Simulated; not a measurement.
## Muon sites in PbF2

Aim: the sites at which an implanted muon comes to rest in PbF2, and what a muon-spin experiment would see there. The muon is a hydrogen atom in the runs.

Calculated with an electronic-structure code; DFT, PBE, plane-wave PAW, PAW set soft_2, spin-polarised where the cell is neutral, scalar-relativistic.

The database entry behind the starting cell differs from later determinations by our own check (0.1 to 0.3 % short, probably kX units), so it need not match the best structure at ambient conditions.

## Step 1: The structure

The cell holds 13 atoms: 4 Pb, 8 F and 1 H. Cell: a = 5.927 Å, b = 5.927 Å, c = 5.927 Å, α = 90.0°, β = 90.0°, γ = 90.0°. It derives from PbF2 (Fluorocronite). Nearest the centre at fractional (0.008, 0.005, 0.467): H13 at 0.00 Å, F9 at 2.41 Å, F7 at 2.45 Å, F8 at 2.47 Å, F10 at 2.51 Å, F6 at 2.64 Å, F12 at 2.67 Å, F11 at 2.70 Å. The cell carries charge +1.

## Step 2: Start at (0.008, 0.005, 0.467), cell charge +1

The muon is put into a void, 2.41 Å from the nearest atom. The cell has one electron fewer, as for a bare positive muon.

File input.yaml:

```yaml
crystal:
  lattice:
    - [5.92732, 0.0, 0.0]
    - [0.0, 5.92732, 0.0]
    - [0.0, 0.0, 5.92732]
  atoms:
    - { symbol: Pb, position: [0.0, 0.0, 0.0] }
    - { symbol: Pb, position: [0.5, 0.5, 0.0] }
    - { symbol: Pb, position: [0.5, 0.0, 0.5] }
    - { symbol: Pb, position: [0.0, 0.5, 0.5] }
    - { symbol: F, position: [0.75, 0.75, 0.75] }
    - { symbol: F, position: [0.25, 0.25, 0.75] }
    - { symbol: F, position: [0.25, 0.75, 0.25] }
    - { symbol: F, position: [0.75, 0.25, 0.25] }
    - { symbol: F, position: [0.25, 0.25, 0.25] }
    - { symbol: F, position: [0.75, 0.75, 0.25] }
    - { symbol: F, position: [0.75, 0.25, 0.75] }
    - { symbol: F, position: [0.25, 0.75, 0.75] }
    - { symbol: H, position: [0.00844, 0.00506, 0.46722] }
total_charge: 1
kpoints:
  mp_grid: { grid: [2, 2, 2] }
scf:
  lower_state_search: "off"
  occupations: { method: fermi_dirac, width: 0.02 }
hamiltonian:
  xc: pbe
output:
  efg: { contact_densities: true }
  forces: true
# [... lines on directions and stored grids left out ...]
relax:
  f_tol: 0.03
  max_steps: 35
```

Run with:

```bash
> dft run input.yaml --threads 2 --pin off --max-ram 5120MiB --backend cpu --events-out ev --progress --plain --runs-dir out
```

Numbers of over 12 decimals in the logs are rounded to 6 here.

Output:

```text
Pb: output.efg is read without spin–orbit coupling, which moves field gradients at and beside such atoms by some per cent and up to a factor of two; PAW files take it under magnetization.noncollinear and magnetization.spin_orbit
Engine: dft, aarch64-unknown-linux-gnu
Pseudopotentials: kind: paw
Pseudopotential: Pb, paw, valence charge 14, recommended cutoff 420 eV (normal), Pb.paw
Pseudopotential: F, paw, valence charge 7, recommended cutoff 420 eV (normal), F.paw
Pseudopotential: H, paw, valence charge 1, recommended cutoff 420 eV (normal), H.paw
Functional definition: PBE
  parameter kappa = 0.804
  parameter beta = 0.066725
  exchange = pbe_x(kappa = kappa, mu = beta*pi^2/3)
  correlation = pbe_c(beta = beta)
Crystal: 13 atoms, lattice volume = 208.245 Å³
Basis set: ecut = 420 eV, 4067 PW (Γ), exchange–correlation on 80×80×80 points (8 copies of the dense FFT grid, shifted against one another)
Bands: 69, of which v1, the nominal top of the filled ones, is band 56 counted from 1 (55 counted from 0)
Symmetry: 1 space group operations
Space group: P1 (ITA 1), of the structure as read, at distance tolerance 5.9e-5 Å
k-points: 8
Non-local potential: Pb, projectors of the file, l = 0: 2, l = 1: 2, l = 2: 2, l = 3: 2
Non-local potential: F, projectors of the file, l = 0: 2, l = 1: 2, l = 2: 1
Non-local potential: H, projectors of the file, l = 0: 2, l = 1: 1
PAW form: soft (Blöchl's): semilocal exchange-correlation on the pseudo side does not see the compensation charge
PAW one-centre angular grid: Pb, 590 points (default); XC on 64 Gauss nodes
PAW one-centre angular grid: F, 110 points (default); XC on 64 Gauss nodes
PAW one-centre angular grid: H, 110 points (default); XC on 64 Gauss nodes
Initial density: superposition of atomic densities (neutral atoms scaled as one to the charged cell's electrons: chi_scale 0, normalization atom), corrected by the library's trained network
Initial wavefunctions: pseudopotential atomic-orbital guess
Functional: x = pbe(κ = 0.804, μ = 0.219515), c = pbe(β = 0.066725)
SCF iter   1: F=—  HF=-54119.028496 eV  |F-HF|=—  |Δ(HF+E_count)|=         —  Δρ=4.70e-2  dr2=6.97e0  ethr=1.77e-3  ⟨swp⟩=6.2  Hψ=2085  notcnv=0
preconditioner: auto → Resta (q_TF=auto, 2.460 Å⁻¹)  ε∞=3.8  [insulator: Δε(μ)=1.945 eV  Ē_g=16.187 eV  σ=0.020 eV  W_gap=1.00  n_scr=56 (ndim 8)  ℏωp=27.2 eV  f_vac=0.098  D(μ)=0.00/eV (n_scr^D=0)  ε∞_Penn≈3.8]
SCF iter   2: F=—  HF=-54117.083306 eV  |F-HF|=—  |Δ(HF+E_count)|=    1.95e0  Δρ=1.87e-2  dr2=9.50e-1  ethr=1.77e-3  ⟨swp⟩=3.0  Hψ=971  notcnv=0  defer=63
preconditioner: auto → LDOS  [insulator: Δε(μ)=0.124 eV  Ē_g=15.763 eV  σ=0.020 eV  W_gap=0.91  n_scr=56 (ndim 8)  ℏωp=27.2 eV  f_vac=0.099  D(μ)=3.22/eV (n_scr^D=18)  ε∞_Penn≈4.0  β→1.0]
[...]
relax step  14: F+E_penalty+E_count = -54121.19430017 eV  Δ(F+E_penalty+E_count) = -2.253e-8 eV  max|allowed force component| = 1.329e-2 eV/Å  Δτ_max = 0.0000 Å  (3 SCF iters, accepted)
NSCF: frozen V_eff on 8 k-points
[...]
SCF converged after 3 iterations
Free energy (F): -54121.194300 eV
Harris-Foulkes:  -54121.194300 eV  (|F-HF|=2.50e-8)
Internal energy: -54121.194300 eV  (E = F + TS)
E sigma→0 (E₀):  -54121.194300 eV
Fermi energy:    7.117173 eV
[...]
--- Forces (eV/Å), atoms counted from 1 ---
  atom   1  Pb    -0.00380240    -0.00023833    -0.00079927
  atom   2  Pb     0.00121540     0.00062310    -0.00051936
  atom   3  Pb     0.00108707     0.00039645     0.00354103
  atom   4  Pb    -0.00128123     0.00072120     0.00182166
  atom   5  F     -0.00009689     0.00021885     0.00028823
  atom   6  F     -0.00015003     0.00678786     0.00062147
  atom   7  F      0.00191558     0.00766047    -0.00134444
  atom   8  F     -0.00116337     0.00669224     0.00038284
  atom   9  F      0.00013991    -0.01329005     0.00075739
  atom  10  F      0.00052065    -0.00426307     0.00025840
  atom  11  F     -0.00093383     0.00043541     0.00035782
  atom  12  F     -0.00057285    -0.00452174    -0.00052377
  atom  13  H      0.00316182    -0.00123080    -0.00488539
  max |Σ_I F_I| component: 4.34e-5 eV/Å
--- PAW observables at the nuclei: V_zz in 10²¹ V/m², potentials from the cell's mean, atoms counted from 1 ---
[...]
atom  12  F  V_zz =    +1.073064   η = 0.0647   by run symmetry: allowed
            electrostatic potential = -740.971044 V   contact ρ = 3128.708193 e/Å³
  atom  13  H  V_zz =    +0.719740   η = 0.8101   by run symmetry: allowed
            electrostatic potential = -39.205456 V   contact ρ = 2.188273 e/Å³
--- Band table (eV; the first three rows and the last of 8) ---
  k-point 0: bands = [... 52 lower, 3.9275, 4.7408, 4.9118, 5.0552, 9.0328, 9.6795, 9.7899, 11.6442, ... 9 higher]
  k-point 1: bands = [... 52 lower, 3.9434, 4.2226, 4.8738, 5.0481, 10.0179, 10.2347, 10.9375, 10.9922, ... 9 higher]
  k-point 2: bands = [... 52 lower, 4.1471, 4.2269, 5.0535, 5.2012, 10.1278, 10.3092, 10.5872, 10.7457, ... 9 higher]
  k-point 7: bands = [... 52 lower, 4.7788, 4.9924, 5.0048, 5.1223, 9.8487, 9.9301, 10.0414, 10.2407, ... 9 higher]
--- Relaxed structure (14 steps of the walk, 14 accepted, 0 SCFs on fresh bases) ---
  F+E_penalty+E_count = -54121.19430017 eV   max|allowed force component| = 1.329e-2 eV/Å
  atoms:
    - { symbol: Pb, position: [-0.050804, 7.209627144666308e-5, -0.017818] }
    - { symbol: Pb, position: [0.480439, 0.500189, 0.017621] }
    - { symbol: Pb, position: [0.515937, 1.553190685345414e-5, 0.548963] }
    - { symbol: Pb, position: [-0.017137, 0.500115, 0.515169] }
    - { symbol: F, position: [0.731671, 0.724781, 0.766457] }
    - { symbol: F, position: [0.231646, 0.249496, 0.766542] }
    - { symbol: F, position: [0.230122, 0.808216, 0.267997] }
    - { symbol: F, position: [0.731668, 0.249506, 0.266453] }
    - { symbol: F, position: [0.230613, 0.194815, 0.267506] }
    - { symbol: F, position: [0.731126, 0.750231, 0.266308] }
    - { symbol: F, position: [0.731642, 0.275654, 0.766490] }
    - { symbol: F, position: [0.231905, 0.750262, 0.766979] }
    - { symbol: H, position: [0.229613, 0.00170747, 0.268553] }
```

Run time: 56 s. Hardware: 2 threads of Arm Neoverse V2, shared host; peak memory 0.57 GiB; 1.8 min of CPU time.

Relaxation path:

```tsv
step	energy less that of the first step (eV)	largest force component (eV/Å)
1	0.0000	0.3312
2	-0.2257	0.8840
3	-0.5444	1.3467
4	-1.0293	1.3458
5	-1.7339	2.0667
6	-2.6455	2.8417
7	-3.3540	2.4816
8	-3.6639	4.6678
9	-4.0130	0.7609
10	-4.1701	0.4829
11	-4.2240	0.3302
12	-4.2608	0.1015
13	-4.2632	0.0133
14	-4.2632	0.0133
```

The atoms that moved most (Å):

```tsv
atom	dx	dy	dz	length
H13	1.311	-0.020	-1.178	1.762
F7	-0.118	0.345	0.107	0.380
F9	-0.115	-0.327	0.104	0.362
Pb1	-0.301	0.000	-0.106	0.319
Pb3	0.094	0.000	0.290	0.305
F11	-0.109	0.152	0.098	0.211
F5	-0.109	-0.149	0.098	0.209
Pb2	-0.116	0.001	0.104	0.156
```

Final coordinates:

```
Pb F H
1.0
     5.92732    0.00000    0.00000
     0.00000    5.92732    0.00000
     0.00000    0.00000    5.92732
Pb F H
4 8 1
Direct
  0.94920 0.00007 0.98218
  0.48044 0.50019 0.01762
  0.51594 0.00002 0.54896
  0.98286 0.50011 0.51517
  0.73167 0.72478 0.76646
  0.23165 0.24950 0.76654
  0.23012 0.80822 0.26800
  0.73167 0.24951 0.26645
  0.23061 0.19482 0.26751
  0.73113 0.75023 0.26631
  0.73164 0.27565 0.76649
  0.23190 0.75026 0.76698
  0.22961 0.00171 0.26855
```

Nearest to the muon at the end: F 1.14 Å, F 1.15 Å, Pb 2.38 Å, Pb 2.38 Å, F 3.30 Å, F 3.30 Å. The second moment of the nuclear dipoles gives a zero-field width Δ of 1.511 μs⁻¹; so close to fluorine the signal oscillates rather than decays.

With ¹⁹F at 1.14 Å and ¹⁹F at 1.15 Å as the nearest spin-1/2 nuclei, the zero-field signal is simulated from their dipoles alone.

Zero field, powder, muon with the nuclei of the cluster table alone, static positions. Table of muon polarisation, P(t) by time:

time (μs), muon polarisation, P(t) and a bar from the least value:
```
      0.0      1.000 ##############################
      0.5      0.552 ##############
      1.0      0.153 
      1.5      0.521 #############
      2.0      0.696 ###################
      2.5      0.375 ########
      3.0      0.382 ########
      3.5      0.531 #############
      4.0      0.287 #####
      4.5      0.328 ######
      5.0      0.836 ########################
      5.5      0.741 #####################
      6.0      0.183 #
      6.5      0.376 ########
      7.0      0.901 ##########################
      7.5      0.644 #################
      8.0      0.221 ##
      8.5      0.408 #########
      9.0      0.519 #############
      9.5      0.322 ######
     10.0      0.502 ############
     10.5      0.703 ###################
     11.0      0.322 ######
     11.5      0.220 ##
     12.0      0.815 #######################
     12.5      0.911 ###########################
     13.0      0.301 #####
     13.5      0.242 ###
     14.0      0.682 ###################
     14.5      0.589 ###############
     15.0      0.311 ######
```

The relaxation ends 328 meV an atom lower, with a largest force component of 0.013 eV/Å.

## Step 3: Start at (0.008, 0.005, 0.467), neutral cell

The muon is put into a void, 2.41 Å from the nearest atom. The cell keeps the electron, as for muonium.

Changes to input.yaml since step 2:

```diff
@@ -18,4 +18,5 @@
     - { symbol: F, position: [0.25, 0.75, 0.75] }
-    - { symbol: H, position: [0.00844, 0.00506, 0.46722] }
-total_charge: 1
+    - { symbol: H, position: [0.00844, 0.00506, 0.46722], spin: 0.8 }
+magnetization:
+  spin_polarized: true
 kpoints:
```

Output:

```text
[...]
Crystal: 13 atoms, lattice volume = 208.245 Å³
Basis set: ecut = 420 eV, 4067 PW (Γ), exchange–correlation on 80×80×80 points (8 copies of the dense FFT grid, shifted against one another)
Bands: 70, of which v1, the nominal top of the filled ones, is band 57 counted from 1 (56 counted from 0)
Symmetry: 1 space group operations
[...]
k-points: 8
[...]
Starting moments: Σ|m| = 0.8 μB on 1 of 13 sites
[...]
SCF iter   1: F=—  HF=-54115.439316 eV  |F-HF|=—  |Δ(HF+E_count)|=         —  Δρ=3.92e-2 (↑3.72e-2 ↓3.92e-2)  dr2=1.07e1  dr2_m=2.98e-2  M=1.000 μB ∫|m|=1.009 μB  β_m=1.00  ethr=3.10e-3  ⟨swp⟩=6.1  Hψ=4148  notcnv=0  defer=2
[...]
spin=Collinear: Resta preconditioning applied to the charge; magnetization (m = ρ↑ − ρ↓) channel mixes plain (no charge-response kernel on spin).
[...]
--- Band table (eV; the first three rows and the last of 16) ---
[...]
--- Relaxed structure (5 steps of the walk, 4 accepted, 0 SCFs on fresh bases) ---
  F+E_penalty+E_count = -54112.20656046 eV   max|allowed force component| = 4.254e-3 eV/Å
  atoms:
    - { symbol: Pb, position: [0.000640188, 0.000383979, -0.00268937] }
    - { symbol: Pb, position: [0.500581, 0.500348, -0.0022384] }
    - { symbol: Pb, position: [0.500696, 0.00038157, 0.497552] }
    - { symbol: Pb, position: [0.000635983, 0.500418, 0.497553] }
    - { symbol: F, position: [0.749420, 0.749170, 0.748797] }
    - { symbol: F, position: [0.251909, 0.251659, 0.748881] }
    - { symbol: F, position: [0.252043, 0.748956, 0.246159] }
    - { symbol: F, position: [0.749220, 0.251779, 0.246174] }
    - { symbol: F, position: [0.252062, 0.251812, 0.246138] }
    - { symbol: F, position: [0.749242, 0.748993, 0.246199] }
    - { symbol: F, position: [0.749389, 0.251609, 0.748829] }
    - { symbol: F, position: [0.251879, 0.749119, 0.748850] }
    - { symbol: H, position: [0.000721178, 0.000430871, 0.497016] }
[key lines of the parts left out:]
SCF converged after 7 iterations
Magnetization: 1.0000 μB (57.0000 up, 56.0000 down)
Free energy (F): -54112.206560 eV
Fermi energy:    6.914020 eV
```

It took 43 s on 2 threads; peak memory 0.64 GiB.

The steps of the relaxation:

```tsv
step	energy less that of the first step (eV)	largest force component (eV/Å)
1	0.0000	0.1086
2	0.0033	0.1125
3	-0.0112	0.0761
4	-0.0168	0.0225
5	-0.0174	0.0043
```

Relaxation step 2 was tried and not accepted.

The atoms that moved most (Å):

```tsv
atom	dx	dy	dz	length
H13	-0.046	-0.027	0.177	0.184
F9	0.012	0.011	-0.023	0.028
F7	0.012	-0.006	-0.023	0.027
F8	-0.005	0.011	-0.023	0.025
F10	-0.004	-0.006	-0.023	0.024
Pb1	0.004	0.002	-0.016	0.017
F6	0.011	0.010	-0.007	0.016
Pb3	0.004	0.002	-0.015	0.015
```

Final coordinates:

```cif
data_structure
_symmetry_space_group_name_H-M 'P 1'
_symmetry_Int_Tables_number 1
_cell_length_a 5.9273
_cell_length_b 5.9273
_cell_length_c 5.9273
_cell_angle_alpha 90.000
_cell_angle_beta 90.000
_cell_angle_gamma 90.000
_cell_volume 208.25
loop_
_atom_site_label
_atom_site_type_symbol
_atom_site_fract_x
_atom_site_fract_y
_atom_site_fract_z
_atom_site_occupancy
Pb1 Pb 0.00064 0.00038 0.99731 1
Pb2 Pb 0.50058 0.50035 0.99776 1
Pb3 Pb 0.50070 0.00038 0.49755 1
Pb4 Pb 0.00064 0.50042 0.49755 1
F5 F 0.74942 0.74917 0.74880 1
F6 F 0.25191 0.25166 0.74888 1
F7 F 0.25204 0.74896 0.24616 1
F8 F 0.74922 0.25178 0.24617 1
F9 F 0.25206 0.25181 0.24614 1
F10 F 0.74924 0.74899 0.24620 1
F11 F 0.74939 0.25161 0.74883 1
F12 F 0.25188 0.74912 0.74885 1
H13 H 0.00072 0.00043 0.49702 1
```

Nearest to the muon at the end: F 2.58 Å, F 2.58 Å, F 2.58 Å, F 2.58 Å, F 2.58 Å, F 2.58 Å. The cell keeps 1.00 μB; muon coupling A_iso 4516 MHz.

## Step 4: Start at (0.500, 0.750, 0.750), cell charge +1

The muon is put 1.48 Å from its nearest atom, a rough guess at a bonding site. The cell has one electron fewer, as for a bare positive muon.

Changes to input.yaml since step 3:

```diff
@@ -18,5 +18,4 @@
     - { symbol: F, position: [0.25, 0.75, 0.75] }
-    - { symbol: H, position: [0.00844, 0.00506, 0.46722], spin: 0.8 }
-magnetization:
-  spin_polarized: true
+    - { symbol: H, position: [0.5, 0.75, 0.75] }
+total_charge: 1
 kpoints:
@@ -31,3 +30,2 @@
   forces: true
-# [... lines on directions and stored grids left out ...]
 relax:
```

Output:

```text
[...]
Crystal: 13 atoms, lattice volume = 208.245 Å³
Basis set: ecut = 420 eV, 4067 PW (Γ), exchange–correlation on 80×80×80 points (8 copies of the dense FFT grid, shifted against one another)
Bands: 69, of which v1, the nominal top of the filled ones, is band 56 counted from 1 (55 counted from 0)
Symmetry: 8 space group operations
[...]
k-points: 6 of 8
[...]
SCF iter   1: F=—  HF=-54119.566717 eV  |F-HF|=—  |Δ(HF+E_count)|=         —  Δρ=2.89e-2  dr2=1.43e0  ethr=1.77e-3  ⟨swp⟩=6.2  Hψ=1599  notcnv=0  defer=1
[...]
SCF iter   8: F=-54119.088990 eV  HF=-54119.088993 eV  |F-HF|=3.40e-6  |Δ(HF+E_count)|=   1.77e-5  Δρ=7.31e-5  dr2=6.91e-6  ethr=1.37e-8  ⟨swp⟩=4.5  Hψ=1291  notcnv=0
SCF 1 converged in 8 iterations: F = -54119.088990 eV  dr2 = 6.91e-6
[...]
electrostatic potential = -739.507728 V   contact ρ = 3128.218599 e/Å³
  atom  13  H  V_zz =    +0.714772   η = 0.8138   by run symmetry: allowed
            electrostatic potential = -39.195956 V   contact ρ = 2.186488 e/Å³
--- Relaxed structure (7 steps of the walk, 7 accepted, 0 SCFs on fresh bases) ---
  F+E_penalty+E_count = -54121.19428087 eV   max|allowed force component| = 2.342e-2 eV/Å
  atoms:
    - { symbol: Pb, position: [0, -0.00166099, -0.00166099] }
    - { symbol: Pb, position: [0.5, 0.466550, 0.033450] }
    - { symbol: Pb, position: [0.5, 0.033450, 0.466550] }
    - { symbol: Pb, position: [0, 0.501661, 0.501661] }
    - { symbol: F, position: [0.693377, 0.750000, 0.750000] }
    - { symbol: F, position: [0.249972, 0.25, 0.750000] }
    - { symbol: F, position: [0.249972, 0.750000, 0.25] }
    - { symbol: F, position: [0.775167, 0.25, 0.25] }
    - { symbol: F, position: [0.224833, 0.25, 0.25] }
    - { symbol: F, position: [0.750028, 0.750000, 0.25] }
    - { symbol: F, position: [0.750028, 0.25, 0.750000] }
    - { symbol: F, position: [0.306623, 0.750000, 0.750000] }
    - { symbol: H, position: [0.5, 0.750000, 0.750000] }
[key lines of the parts left out:]
SCF converged after 4 iterations
Free energy (F): -54121.194281 eV
Fermi energy:    7.113529 eV
```

It took 16 s on 2 threads; peak memory 0.56 GiB; 29 s of CPU time.

Relaxation path:

```tsv
step	energy less that of the first step (eV)	largest force component (eV/Å)
1	0.0000	2.1800
2	-1.1939	2.6077
3	-1.9862	0.6761
4	-2.0653	0.5171
5	-2.0963	0.4767
6	-2.1053	0.0234
7	-2.1053	0.0234
```

The run keeps the 8 symmetry operations that it works with, so distortions that break them were not tested.

The atoms that moved most (Å):

```tsv
atom	dx	dy	dz	length
F5	-0.336	0.000	0.000	0.336
F12	0.336	0.000	0.000	0.336
Pb3	0.000	0.198	-0.198	0.280
Pb2	0.000	-0.198	0.198	0.280
F9	-0.149	0.000	0.000	0.149
F8	0.149	0.000	0.000	0.149
Pb4	0.000	0.010	0.010	0.014
Pb1	0.000	-0.010	-0.010	0.014
```

Nearest to the muon at the end: F 1.15 Å, F 1.15 Å, Pb 2.38 Å, Pb 2.38 Å, F 3.31 Å, F 3.31 Å. The second moment of the nuclear dipoles gives a zero-field width Δ of 1.509 μs⁻¹; so close to fluorine the signal oscillates rather than decays.

(Part 1 of 2 ends here.)

[Logs are printed without paths, hosts, clocks, repeated set-up lines and the standing remarks that a program may print on its own settings, such as how far it seeks lower states.]

[Hosts, paths, dates, database ids (printed as entryN), source tags and the programs' standing remarks are cut or masked in the printed files.]
